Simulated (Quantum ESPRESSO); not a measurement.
# GdS: parallel and opposed starts

Does GdS prefer parallel or opposed moments, or none?

Calculated with Quantum ESPRESSO 7.5; PBE with U = 4.8 eV on Gd f (atomic projectors); plane waves with SSSP 1.3 efficiency PBE potentials, no spin-orbit coupling.

This is a report of a sequence of runs, with most program output left out.

## 1. Set-up

It takes space group Fm-3m (No. 225, cubic). The conventional cell has a = 5.591 Å, b = 5.591 Å, c = 5.591 Å, α = 90.00°, β = 90.00°, γ = 90.00°. Gd has 6 S at 2.80 Å nearest. S has 6 Gd at 2.80 Å nearest. Farther neighbours and most contacts between anions are not listed.

The cell comes from Materials Project 2023-11-01, a database of computed structures, and need not be the stable phase.

The settings of this session are cheaper than careful work needs (see the inputs), so it shows what such settings give, not the properties of the crystal.

## 2. Run 1 (ferro +)

The signs are those of the starting moments on the seeded atoms, the atoms that are given a moment.

Contents of pw.in:

```
&CONTROL
  calculation = 'scf'
  prefix = 'pwscf'
  outdir = './tmp'
  pseudo_dir = './pseudo'
  disk_io = 'nowf'
  tprnfor = .true.
  tstress = .true.
/
&SYSTEM
  ibrav = 0
  nat = 2
  ntyp = 2
  ecutwfc = 50
  ecutrho = 400
  nbnd = 22
  occupations = 'smearing'
  smearing = 'fd'
  degauss = 0.00367493
  nspin = 2
  starting_magnetization(1) = 0.3889
  starting_magnetization(2) = 0
/
&ELECTRONS
  conv_thr = 4d-09
  electron_maxstep = 150
  mixing_beta = 0.3
/
ATOMIC_SPECIES
Gd    157.2500 Gd.paw.z_18.atompaw.wentzcovitch.v1.2.upf
S      32.0600 s_pbe_v1.4.uspp.F.UPF
CELL_PARAMETERS bohr
   0.0000000000    5.2829153235    5.2829153235
   5.2829153235    0.0000000000    5.2829153235
   5.2829153235    5.2829153235    0.0000000000
ATOMIC_POSITIONS crystal
Gd      0.0000000000    0.0000000000    0.0000000000
S       0.5000000000    0.5000000000    0.5000000000
K_POINTS automatic
4 4 4 0 0 0
HUBBARD {atomic}
U Gd-4f 4.8000
```

The run is started by

```bash
> OMP_NUM_THREADS=1 mpirun -n 2 pw.x -nk 2 -in pw.in > pw.out
```

It took 40 s on 2 MPI ranks of Arm Neoverse V1, shared host; peak memory 0.31 GiB.

Spin moment in the atom's sphere by atom:

| atom | spin moment in the atom's sphere (μB) |
| --- | --- |
| Gd1 | 7.01 |
| S2 | -0.04 |

Read from the output:

| Item | Value |
| --- | --- |
| smearing term TS | 0.009756 eV |
| pressure | 1.625 GPa |
| magnetization | 7.124 μB |
| absolute magnetization | 7.212 μB |
| final state | ferromagnetic |

Spin density in the ac plane of the conventional cell at fractional y = 0.000, with atoms of Gd and S within 0.2 Å of it.

Ten even steps from '0' (-0.01 × 1e0 e/Å³) to '9' (9.59 × 1e0 e/Å³), each cell a mean:
```
730000000000016
200000000000001
000000000000000
000000000000000
000000000000000
000000021000000
000000375100000
000000497200000
000000243000000
000000000000000
000000000000000
000000000000000
000000000000000
410000000000003
940000000000027
```
Columns run along a (5.6 Å), rows up along c (5.6 Å), edges of the conventional cell, whose origin can differ from the input's. Atoms in or near the plane, at fractional coordinates: Gd at (0.00, 0.00), Gd at (0.50, 0.50), S at (0.50, 0.00), S at (0.00, 0.50).

Valence density in the ac plane of the conventional cell at fractional y = 0.000, with atoms of Gd and S within 0.2 Å of it. It is the smooth field of the valence electrons, not physical close to the nuclei.

Ten steps, logarithmic in the rise over the least value, from '0' (0 e/Å³) to '9' (12 e/Å³), each cell a mean:
```
985224444431379
763113444321257
431001233210023
210000121100011
321001333200123
443113677421234
443225899731344
444226899732344
443114788631244
432102465310134
221000122100012
210001122100012
542012343310135
874123444421368
985224444432479
```
Columns run along a (5.6 Å), rows up along c (5.6 Å), edges of the conventional cell, whose origin can differ from the input's. Atoms in or near the plane, at fractional coordinates: Gd at (0.00, 0.00), Gd at (0.50, 0.50), S at (0.50, 0.00), S at (0.00, 0.50).

## 3. Run 2, typed as antiferro q=(0,0,1/2) +−

This order needs a doubled cell of 4 atoms. The wavevector q is in fractions of the reciprocal vectors of the crystal's primitive cell, as the cells of these inputs are built from it; moments change sign between cells as cos(2π q·R).

Contents of pw.in:

```
&CONTROL
  calculation = 'scf'
  prefix = 'pwscf'
  outdir = './tmp'
  pseudo_dir = './pseudo'
  disk_io = 'nowf'
  tprnfor = .true.
  tstress = .true.
/
&SYSTEM
  ibrav = 0
  nat = 4
  ntyp = 3
  ecutwfc = 50
  ecutrho = 400
  nbnd = 33
  occupations = 'smearing'
  smearing = 'fd'
  degauss = 0.00367493
  nspin = 2
  starting_magnetization(1) = 0.3889
  starting_magnetization(2) = -0.3889
  starting_magnetization(3) = 0
/
&ELECTRONS
  conv_thr = 8d-09
  electron_maxstep = 150
  mixing_beta = 0.3
/
ATOMIC_SPECIES
Gd1   157.2500 Gd.paw.z_18.atompaw.wentzcovitch.v1.2.upf
Gd2   157.2500 Gd.paw.z_18.atompaw.wentzcovitch.v1.2.upf
S      32.0600 s_pbe_v1.4.uspp.F.UPF
CELL_PARAMETERS bohr
   0.0000000000    5.2829153235    5.2829153235
   5.2829153235    0.0000000000    5.2829153235
  10.5658306469   10.5658306469    0.0000000000
ATOMIC_POSITIONS crystal
Gd1     0.0000000000    0.0000000000    0.0000000000
Gd2     0.0000000000    0.0000000000    0.5000000000
S       0.5000000000    0.5000000000    0.2500000000
S       0.5000000000    0.5000000000    0.7500000000
K_POINTS automatic
4 4 2 0 0 0
HUBBARD {atomic}
U Gd1-4f 4.8000
U Gd2-4f 4.8000
```

Elapsed: 2.4 min, on 2 MPI ranks; peak memory 0.97 GiB; 4.9 min of CPU time.

Spin moment in the atom's sphere by atom:

| atom | spin moment in the atom's sphere (μB) |
| --- | --- |
| Gd1 | 7.07 |
| Gd2 | -7.07 |
| S3 | 0.00 |
| S4 | 0.00 |

This step gave:

| Quantity | Value |
| --- | --- |
| smearing term TS | 0.01077 eV |
| pressure | 1.703 GPa |
| magnetization | 0 μB |
| absolute magnetization | 14.69 μB |
| final state | antiferromagnetic |

Spin density in the ac plane at fractional y = 0.000, with atoms of Gd within 0.2 Å of it.

Values in units of 1e0 e/Å³, 24 rows by 14 columns, each cell a mean:
```
 8.8  7.4  3.5  0.7  0.1  0.0  0.0  0.0  0.0  0.0  0.0  0.3  2.0  5.7
 3.4  4.0  2.6  0.7  0.1  0.0  0.0  0.0  0.0  0.0  0.0  0.0  0.3  1.4
 0.4  0.7  0.7  0.3  0.1  0.0  0.0  0.0  0.0  0.0  0.0  0.0  0.0  0.1
 0.0  0.1  0.1  0.1  0.0  0.0  0.0  0.0  0.0  0.0  0.0  0.0  0.0  0.0
 0.0  0.0  0.0  0.0  0.0  0.0  0.0  0.0  0.0  0.0  0.0  0.0  0.0  0.0
 0.0  0.0  0.0  0.0  0.0  0.0  0.0  0.0  0.0  0.0  0.0  0.0  0.0  0.0
 0.0  0.0  0.0  0.0  0.0  0.0  0.0  0.0  0.0  0.0  0.0  0.0  0.0  0.0
 0.0  0.0  0.0  0.0  0.0  0.0  0.0  0.0  0.0  0.0  0.0  0.0  0.0  0.0
-0.1  0.0  0.0  0.0  0.0  0.0  0.0  0.0  0.0  0.0 -0.1 -0.2 -0.2 -0.2
-0.9 -0.2  0.0  0.0  0.0  0.0  0.0  0.0  0.0  0.0 -0.2 -0.9 -1.8 -1.9
-5.1 -2.1 -0.4  0.0  0.0  0.0  0.0  0.0  0.0  0.0 -0.2 -1.7 -4.6 -6.6
-9.9 -6.1 -2.0 -0.2  0.0  0.0  0.0  0.0  0.0  0.0 -0.1 -1.2 -4.7 -9.1
-8.8 -7.4 -3.5 -0.7 -0.1  0.0  0.0  0.0  0.0  0.0  0.0 -0.3 -2.0 -5.7
-3.4 -4.0 -2.6 -0.7 -0.1  0.0  0.0  0.0  0.0  0.0  0.0  0.0 -0.3 -1.4
-0.4 -0.7 -0.7 -0.3 -0.1  0.0  0.0  0.0  0.0  0.0  0.0  0.0  0.0 -0.1
 0.0 -0.1 -0.1 -0.1  0.0  0.0  0.0  0.0  0.0  0.0  0.0  0.0  0.0  0.0
 0.0  0.0  0.0  0.0  0.0  0.0  0.0  0.0  0.0  0.0  0.0  0.0  0.0  0.0
 0.0  0.0  0.0  0.0  0.0  0.0  0.0  0.0  0.0  0.0  0.0  0.0  0.0  0.0
 0.0  0.0  0.0  0.0  0.0  0.0  0.0  0.0  0.0  0.0  0.0  0.0  0.0  0.0
 0.0  0.0  0.0  0.0  0.0  0.0  0.0  0.0  0.0  0.0  0.0  0.0  0.0  0.0
 0.1  0.0  0.0  0.0  0.0  0.0  0.0  0.0  0.0  0.0  0.1  0.2  0.2  0.2
 0.9  0.2  0.0  0.0  0.0  0.0  0.0  0.0  0.0  0.0  0.2  0.9  1.8  1.9
 5.1  2.1  0.4  0.0  0.0  0.0  0.0  0.0  0.0  0.0  0.2  1.7  4.6  6.6
 9.9  6.1  2.0  0.2  0.0  0.0  0.0  0.0  0.0  0.0  0.1  1.2  4.7  9.1
```
Columns run along a (4.0 Å), rows up along c (7.9 Å). Atoms in or near the plane, at fractional coordinates: Gd at (0.00, 0.00), Gd at (0.00, 0.50).

Valence density in the ac plane at fractional y = 0.000, with atoms of Gd within 0.2 Å of it. It is the smooth field of the valence electrons, not physical close to the nuclei.

Ten even steps from '0' (0 e/Å³) to '9' (13 e/Å³), each cell a mean:
```
98410000000036
45310000000002
11100000000000
00000000000000
00000000000000
00000000000000
00000000000000
00000000000000
00000000000000
10000000000133
63100000000257
96300000000259
98410000000036
45310000000002
11100000000000
00000000000000
00000000000000
00000000000000
00000000000000
00000000000000
00000000000000
10000000000133
63100000000257
96300000000259
```
Columns run along a (4.0 Å), rows up along c (7.9 Å). Atoms in or near the plane, at fractional coordinates: Gd at (0.00, 0.00), Gd at (0.00, 0.50).

## 4. Start 3: antiferro q=(0,1/2,1/2) +−

This order needs a doubled cell of 4 atoms.

Changes to pw.in since step 3:

```diff
@@ -35,11 +35,11 @@
    0.0000000000    5.2829153235    5.2829153235
-   5.2829153235    0.0000000000    5.2829153235
-  10.5658306469   10.5658306469    0.0000000000
+  10.5658306469    0.0000000000   10.5658306469
+  10.5658306469    5.2829153235    5.2829153235
 ATOMIC_POSITIONS crystal
 Gd1     0.0000000000    0.0000000000    0.0000000000
-Gd2     0.0000000000    0.0000000000    0.5000000000
-S       0.5000000000    0.5000000000    0.2500000000
-S       0.5000000000    0.5000000000    0.7500000000
+Gd2     0.0000000000    0.5000000000    0.0000000000
+S       0.5000000000    0.0000000000    0.5000000000
+S       0.5000000000    0.5000000000    0.5000000000
 K_POINTS automatic
-4 4 2 0 0 0
+4 2 4 0 0 0
 HUBBARD {atomic}
```

It took 2.7 min on 2 MPI ranks; peak memory 1 GiB; 5.4 min of CPU time.

Spin moment in the atom's sphere by atom:

| atom | spin moment in the atom's sphere (μB) |
| --- | --- |
| Gd1 | 7.04 |
| Gd2 | -7.04 |
| S3 | 0.01 |
| S4 | -0.01 |

This step gave:

```yaml
smearing_term_ts: 0.01569 eV
pressure: 1.872 GPa
magnetization: 0 μB
absolute_magnetization: 14.49 μB
final_state: antiferromagnetic
```

## 5. Start 4: no spin polarisation

Contents of pw.in:

```
&CONTROL
  calculation = 'scf'
  prefix = 'pwscf'
  outdir = './tmp'
  pseudo_dir = './pseudo'
  disk_io = 'nowf'
  tprnfor = .true.
  tstress = .true.
/
&SYSTEM
  ibrav = 0
  nat = 2
  ntyp = 2
  ecutwfc = 50
  ecutrho = 400
  nbnd = 19
  occupations = 'smearing'
  smearing = 'fd'
  degauss = 0.00367493
/
&ELECTRONS
  conv_thr = 4d-09
  electron_maxstep = 150
  mixing_beta = 0.3
/
ATOMIC_SPECIES
Gd    157.2500 Gd.paw.z_18.atompaw.wentzcovitch.v1.2.upf
S      32.0600 s_pbe_v1.4.uspp.F.UPF
CELL_PARAMETERS bohr
   0.0000000000    5.2829153235    5.2829153235
   5.2829153235    0.0000000000    5.2829153235
   5.2829153235    5.2829153235    0.0000000000
ATOMIC_POSITIONS crystal
Gd      0.0000000000    0.0000000000    0.0000000000
S       0.5000000000    0.5000000000    0.5000000000
K_POINTS automatic
4 4 4 0 0 0
HUBBARD {atomic}
U Gd-4f 4.8000
```

Wall time 33 s (2 MPI ranks); peak memory 0.49 GiB; 66 s of CPU time.

Numbers from this step:

* smearing term TS: 0.08020 eV
* pressure: 1.526 GPa
* final state: non-magnetic (no spin polarisation)

## 6. The states side by side

An order is kept where moments of 0.15 μB or more survive with the typed signs; meshes match where a doubled cell samples the same k points as the first cell.

Orders:

| start | final state | typed order kept | energy over the lowest (meV a seeded atom) | largest site moment (μB) | net moment (μB a cell of the first run) | mesh matched | CPU time (s) |
| --- | --- | --- | --- | --- | --- | --- | --- |
| ferro + | ferromagnetic | yes | 23.38 | 7.014 | 7.124 | yes | 79.71 |
| antiferro q=(0,0,1/2) +- | antiferromagnetic | yes | 0 | 7.072 | 0 | yes | 292.1 |
| antiferro q=(0,1/2,1/2) +- | antiferromagnetic | yes | 15.7 | 7.041 | 0 | yes | 325.1 |
| no spin polarisation | non-magnetic | - | 10282 | 0 | 0 | yes | 65.84 |

## 7. Energy mapping

E = −Σ J e·e over ordered pairs of unit vectors, so each pair counts twice. As many shells are taken as there are differences of energy, so the couplings are solved for and no residual tests the model; further shells are folded in, and shells whose pairs keep their relative signs in all orders cancel and are not probed. Couplings from the energies:

| pair | distance (Å) | neighbours an atom | J (meV) |
| --- | --- | --- | --- |
| Gd-Gd | 3.954 | 12 | -0.4797 |
| Gd-Gd | 5.591 | 6 | -1.469 |

## 8. Occupations of the corrected shells in the lowest state

Occupations of the Hubbard shells:

| block | type | shell | spin | electrons | occupation numbers |
| --- | --- | --- | --- | --- | --- |
| 1 | Gd1 | 4f | up | 7.009 | 1.001 1.001 1.001 1.001 1.001 1.002 1.002 |
| 1 | Gd1 | 4f | down | 0.0598 | 0.003 0.006 0.006 0.006 0.012 0.012 0.013 |
| 2 | Gd2 | 4f | up | 0.0598 | 0.003 0.006 0.006 0.006 0.012 0.012 0.013 |
| 2 | Gd2 | 4f | down | 7.009 | 1.001 1.001 1.001 1.001 1.001 1.002 1.002 |

## 9. Outcome

```json
{
 "lowest state found": "antiferromagnetic (from antiferro q=(0,0,1/2) +-)",
 "largest site moment": "7.07 μB",
 "next state with moments": "antiferromagnetic, 15.7 meV a seeded atom higher",
 "state without moments (under the same U)": "10282 meV a seeded atom higher",
 "J of the weightiest shell (Gd-Gd, 5.59 Å; E = −Σ J e·e, ordered pairs)": "-1.47 meV"
}
```

Under a U the spinless run pays the Hubbard penalty of a partly filled shell, so its energy overstates what forming the moments gains. The largest moment changes by 0.82 % between the kept orders, as for well localised moments. This is the lowest of 4 collinear or spinless starts, no proof of the ground state. The 4f shell is half filled, so the spin-only picture is fair.

[Logs and program files are shortened in this print: banners, set-up blocks, solver, clock and traceback lines can be left out without a mark of their own.]

[Logs are printed without paths, hosts, clocks, repeated set-up lines and the standing remarks that a program may print on its own settings, such as how far it seeks lower states.]

[Hosts, paths, dates, database ids (printed as entryN), source tags and the programs' standing remarks are cut or masked in the printed files.]

[Where a cell is said to come from a database of computed structures, the database is the Materials Project.]
